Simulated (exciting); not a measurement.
Consider Nb2O5, space group C2/m.

```
Nb O
1.0
     6.50374   -1.92941    0.00000
     6.50374    1.92941    0.00000
    -0.05884    0.00000    4.01819
Nb O
2 5
Direct
  0.14652 0.14652 0.06806
  0.85348 0.85348 0.93194
  0.31490 0.31490 0.99457
  0.68510 0.68510 0.00543
  0.00000 0.00000 0.00000
  0.14904 0.14904 0.51563
  0.85096 0.85096 0.48437
```

Absorber: atom 1, with 1 O at 1.80 Å, 1 O at 1.92 Å, 2 O at 2.01 Å and 2 O at 2.21 Å (distorted octahedral, site symmetry m). Method: exciting, all-electron LAPW+lo, LDA, exchange and screened direct term (singlet BSE), 3×3×3 shifted k points, 45 conduction bands, |G+q| up to 3 bohr⁻¹ (2 in the exchange term), full RPA screening with nempty = 75, Lorentzian half width 0.83 eV.

What does the Nb L₃ spectrum look like, and is there a bound core exciton?

Bound core exciton? Yes on this mesh: the first bright state (over 5 % of the brightest) lies at -2.70 eV from the Kohn–Sham onset and at -3.17 eV from the lowest bare transition of its own mesh. Maxima (height): -2.3 eV (1.00).

Energy from the Kohn–Sham onset, core level to the lowest empty state found on the meshes used; Im ε in relative units:

```csv
E (eV),Im ε
-8.5,0.03
-8.0,0.03
-7.5,0.04
-7.0,0.04
-6.5,0.05
-6.0,0.06
-5.5,0.08
-5.0,0.11
-4.5,0.16
-4.0,0.24
-3.5,0.40
-3.0,0.67
-2.5,0.95
-2.0,0.96
-1.5,0.71
-1.0,0.59
-0.5,0.59
0.0,0.57
0.5,0.55
1.0,0.51
1.5,0.43
2.0,0.32
2.5,0.22
3.0,0.16
3.5,0.13
4.0,0.11
4.5,0.09
5.0,0.08
5.5,0.07
6.0,0.06
6.5,0.06
7.0,0.06
7.5,0.05
8.0,0.05
8.5,0.05
9.0,0.06
9.5,0.06
10.0,0.06
10.5,0.06
11.0,0.06
11.5,0.06
12.0,0.07
12.5,0.07
13.0,0.08
13.5,0.08
14.0,0.08
14.5,0.08
15.0,0.08
15.5,0.08
16.0,0.08
16.5,0.08
17.0,0.08
17.5,0.08
18.0,0.08
18.5,0.07
19.0,0.07
19.5,0.07
20.0,0.07
20.5,0.07
21.0,0.07
21.5,0.07
22.0,0.06
22.5,0.06
23.0,0.05
23.5,0.05
24.0,0.05
```

With 27 k points the binding energies are rough, and fine structure above the first lines is partly noise of the mesh. The kernel cutoff is low for a compact core orbital, so the effect of exchange is a lower bound. The zero comes from the unshifted 4×4×3 ground-state mesh; it is exact only where the band minimum lies on that mesh. The conduction states carry no spin here, so the exchange coupling to the spinor core hole is only partly held. This core level is treated alone, with no coupling to its spin–orbit partner. The Kohn–Sham onset, 2315 eV, is no photon energy (tabulated edge of the element: 2371 eV): the scale needs a rigid shift. No quasiparticle correction widens the gap or stretches the bands. Vibrations and energy-dependent lifetimes are left out. The structure is a Materials Project entry, computed there, and may be a hypothetical form.

Wall times in the study that this comes from, which may hold more runs than are used here (exciting, LDA, LAPW, Nb2O5, 7 atoms), all on 4 MPI ranks of Arm Neoverse V2, shared host:

| run | k-mesh | empty bands | runs | wall time |
| --- | --- | --- | --- | --- |
| SCF | 4×4×3 | – | 2 | 4.2 to 4.5 min each |
| core-level BSE | 3×3×3 | 45 | 1 | 22 min |

Each time is that of one step. Some steps read the files of earlier runs, which need not all be listed here.

[Banner, clock and machine lines of the logs are left out without a mark of their own.]

[Logs are printed without paths, hosts, clocks, repeated set-up lines and the standing remarks that a program may print on its own settings, such as how far it seeks lower states.]

[Hosts, paths, dates, database ids (printed as entryN), source tags and the programs' standing remarks are cut or masked in the printed files.]
